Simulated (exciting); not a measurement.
# Core excitons at the Sr L₃ edge of SrHfO3, part 3 of 3

How far do the exchange and direct terms reshape the Sr L₃ edge of SrHfO3?

exciting sodium; X-ray absorption, core-level Bethe-Salpeter equation, exchange and statically screened direct term, Tamm-Dancoff, all-electron LAPW+lo LDA.

So far. Step 5 (Independent particles): Maxima (height): 4.7 eV (0.45), 12.9 eV (0.13) and 19.8 eV (0.17). Against the singlet run the r.m.s. difference is 104 %. Moving the earlier curve by +5.8 eV leaves 48 %. The highest maximum lies at 4.7 eV (0.45), against -1.5 eV (1.00). Step 6 (Exchange alone): Maxima (height): 4.7 eV (0.45), 12.9 eV (0.13) and 19.8 eV (0.17). The spectrum is that of the independent-particle run within 1 %.

### Step 8. Shipped basis

Changed against the first singlet run: added local orbitals (Ha) from 0.9 to none.

Contents of input.xml:

```
<input>
  <title>SrHfO3</title>
  <structure speciespath="." autormt="false" epslat="1.0e-5">
    <crystal>
      <basevect>7.8198926824 0.0000000000 0.0000000000</basevect>
      <basevect>0.0000000000 7.8198926824 0.0000000000</basevect>
      <basevect>0.0000000000 0.0000000000 7.8361953497</basevect>
    </crystal>
    <species speciesfile="Hf.xml" rmt="2.173">
      <atom coord="0.0000000000 0.0000000000 0.9928190000"/>
    </species>
    <species speciesfile="Sr.xml" rmt="2.390">
      <atom coord="0.5000000000 0.5000000000 0.5148160000"/>
    </species>
    <species speciesfile="O.xml" rmt="1.575">
      <atom coord="0.0000000000 0.0000000000 0.4859320000"/>
      <atom coord="0.0000000000 0.5000000000 0.9752170000"/>
      <atom coord="0.5000000000 0.0000000000 0.9752170000"/>
    </species>
  </structure>
  <groundstate do="skip" xctype="LDA_PW" ngridk="4 4 4" rgkmax="7" gmaxvr="14" nempty="8" swidth="0.001" maxscl="100" epsengy="1e-5"/>
  <xs xstype="BSE" ngridk="3 3 3" ngridq="3 3 3" vkloff="0.097 0.273 0.493" rgkmax="7" nempty="40" gqmax="3" lmaxapwwf="5" lmaxemat="3" broad="0.02536" tevout="true">
    <energywindow intv="68.993 70.610" points="439"/>
    <screening screentype="full" nempty="61"/>
    <BSE xas="true" xasspecies="2" xasatom="1" xasedge="L3" bsetype="singlet" nstlxas="1 36"/>
    <qpointset>
      <qpoint>0 0 0</qpoint>
    </qpointset>
    <plan>
      <doonly task="xsgeneigvec"/>
      <doonly task="writepmatxs"/>
      <doonly task="scrgeneigvec"/>
      <doonly task="scrwritepmat"/>
      <doonly task="screen"/>
      <doonly task="scrcoulint"/>
    </plan>
  </xs>
</input>
```

Contents of input.xml for the exchange start (cutoff and plan only):

```
  gqmax="2"
  <plan>
    <doonly task="exccoulint"/>
  </plan>
```

Contents of input.xml for the last start (plan only):

```
  <plan>
    <doonly task="bse"/>
  </plan>
```

Launch:

```console
$ OMP_NUM_THREADS=1 mpirun -n 4 exciting
$ OMP_NUM_THREADS=1 mpirun -n 4 exciting
$ OMP_NUM_THREADS=4 exciting
```

Numbers of over 12 decimals in the logs are rounded to 6 here.

What it wrote:

```text
| EXCITING SODIUM started for task xsgeneigvec ( 301)                          =
One-shot GS runs for BSE calculations
One-shot GS runs for k+qmt/2 grids
Info(xsgeneigvec): Generating eigenvectors for Q-point      1
Info(xsgeneigvec): Generation of eigenvectors finished
| EXCITING SODIUM started for task writepmatxs ( 320)                          =
Info(writepmatxs): Momentum matrix elements finished
| EXCITING SODIUM started for task scrgeneigvec ( 401)                         =
One-shot GS runs for BSE calculations
One-shot GS runs for k+qmt/2 grids
[...]
Info(setup_bse_block): Setting up RR part of hamiltonian
Info(setup_bse_block): Singlet spin state
Info(bse): Diagonalizing RR Hamiltonian (TDA)
Info(bse): Invoking Lapack routine ZHEEVR
      3888 eigen solutions found in the interval:
         i1=       1 i2=    3888
Info(bse): Writing excition energies and oscillator strengths to text file.
Info(makespectrum_dist): Making spectrum using formula for coupling with time reversed AR basis.
Info(makespectrum_dist): Using formalism for vanishing momentum transfer.
Info(writederived): Writing quantities derived from the macroscopic dielectric function.
Info(bselauncher): Spectrum finished for iqmt=  1
Info(bselauncher): All done for BSE type singlet
```

It took 15 min on 4 MPI ranks of Intel Xeon at 2.70GHz, shared host.

Against the singlet run the r.m.s. difference is 15 %. The highest maximum lies at -1.4 eV (0.89), against -1.5 eV (1.00). The first bright state moves from -1.62 to -1.51 eV. The linearised basis grows poor far above its energy parameter.

| E (eV) | first run | this run |
| --- | --- | --- |
| -6.0 | 0.03 | 0.02 |
| -5.0 | 0.04 | 0.03 |
| -4.0 | 0.07 | 0.06 |
| -3.0 | 0.18 | 0.14 |
| -2.0 | 0.63 | 0.49 |
| -1.0 | 0.75 | 0.75 |
| 0.0 | 0.27 | 0.27 |
| 1.0 | 0.15 | 0.14 |
| 2.0 | 0.11 | 0.11 |
| 3.0 | 0.09 | 0.09 |
| 4.0 | 0.07 | 0.06 |
| 5.0 | 0.05 | 0.04 |
| 6.0 | 0.04 | 0.04 |
| 7.0 | 0.04 | 0.04 |
| 8.0 | 0.05 | 0.04 |
| 9.0 | 0.06 | 0.05 |
| 10.0 | 0.08 | 0.06 |
| 11.0 | 0.10 | 0.07 |
| 12.0 | 0.10 | 0.08 |
| 13.0 | 0.08 | 0.06 |
| 14.0 | 0.07 | 0.05 |
| 15.0 | 0.08 | 0.06 |
| 16.0 | 0.12 | 0.08 |
| 17.0 | 0.13 | 0.09 |
| 18.0 | 0.10 | 0.08 |
| 19.0 | 0.09 | 0.07 |
| 20.0 | 0.06 | 0.05 |
| 21.0 | 0.07 | 0.05 |
| 22.0 | 0.07 | 0.05 |
| 23.0 | 0.07 | 0.05 |

### Step 9. From independent particles to the full kernel

| level | curve passes 0.15 (eV) | highest maximum (eV) | its height |
| --- | --- | --- | --- |
| IP | 1.9 | 4.7 | 0.45 |
| RPA | 1.9 | 4.7 | 0.45 |
| singlet | -3.1 | -1.5 | 1.00 |

| E (eV) | IP | RPA | singlet |
| --- | --- | --- | --- |
| -6.0 | 0.01 | 0.01 | 0.03 |
| -5.0 | 0.01 | 0.01 | 0.04 |
| -4.0 | 0.01 | 0.01 | 0.07 |
| -3.0 | 0.01 | 0.01 | 0.18 |
| -2.0 | 0.01 | 0.01 | 0.63 |
| -1.0 | 0.02 | 0.02 | 0.75 |
| 0.0 | 0.03 | 0.03 | 0.27 |
| 1.0 | 0.07 | 0.07 | 0.15 |
| 2.0 | 0.17 | 0.17 | 0.11 |
| 3.0 | 0.29 | 0.29 | 0.09 |
| 4.0 | 0.38 | 0.38 | 0.07 |
| 5.0 | 0.43 | 0.43 | 0.05 |
| 6.0 | 0.20 | 0.20 | 0.04 |
| 7.0 | 0.11 | 0.11 | 0.04 |
| 8.0 | 0.08 | 0.08 | 0.05 |
| 9.0 | 0.07 | 0.07 | 0.06 |
| 10.0 | 0.08 | 0.08 | 0.08 |
| 11.0 | 0.09 | 0.09 | 0.10 |
| 12.0 | 0.10 | 0.10 | 0.10 |
| 13.0 | 0.13 | 0.13 | 0.08 |
| 14.0 | 0.11 | 0.11 | 0.07 |
| 15.0 | 0.09 | 0.09 | 0.08 |
| 16.0 | 0.09 | 0.09 | 0.12 |
| 17.0 | 0.11 | 0.11 | 0.13 |
| 18.0 | 0.15 | 0.15 | 0.10 |
| 19.0 | 0.16 | 0.16 | 0.09 |
| 20.0 | 0.17 | 0.17 | 0.06 |
| 21.0 | 0.13 | 0.13 | 0.07 |
| 22.0 | 0.13 | 0.13 | 0.07 |
| 23.0 | 0.14 | 0.14 | 0.07 |

### Step 10. Summary of results

```json
{
 "absorber and edge": "Sr L₃, atom 2",
 "surroundings": "4 O at 2.82 Å, 4 O at 2.93 Å and 4 O at 3.05 Å (distorted cuboctahedral, site symmetry 4mm)",
 "first bright state": "-1.62 eV from the Kohn–Sham onset, on this mesh",
 "highest maximum": "-1.5 eV",
 "cost of the BSE run": "14 min on 4 MPI ranks of Intel Xeon at 2.70GHz, shared host; the last task ran on as many threads"
}
```

In words: Is a core exciton bound? Yes on this mesh: the first bright state (over 5 % of the brightest) lies at -1.62 eV from the Kohn–Sham onset and at -1.94 eV from the lowest bare transition of its own mesh. Changing the added local orbitals (Ha) from 0.9 to none alters the spectrum by 15 % r.m.s. Exchange alone changes the independent-particle spectrum by 0.2 % r.m.s. With 27 k points the binding energies are rough, and fine structure above the first lines is partly noise of the mesh. The kernel cutoff is low for a compact core orbital, so the effect of exchange is a lower bound. The zero comes from the unshifted 4×4×4 ground-state mesh; it is exact only where the band minimum lies on that mesh. The conduction states carry no spin here, so the exchange coupling to the spinor core hole is only partly held. This core level is treated alone, with no coupling to its spin–orbit partner. The Kohn–Sham onset, 1889 eV, is no photon energy (tabulated edge of the element: 1940 eV): the scale needs a rigid shift. No quasiparticle correction widens the gap or stretches the bands. Vibrations and energy-dependent lifetimes are left out. The structure is a Materials Project entry, computed there, and may be a hypothetical form.

[Banner, clock and machine lines of the logs are left out without a mark of their own.]

[Logs are printed without paths, hosts, clocks, repeated set-up lines and the standing remarks that a program may print on its own settings, such as how far it seeks lower states.]

[Hosts, paths, dates, database ids (printed as entryN), source tags and the programs' standing remarks are cut or masked in the printed files.]
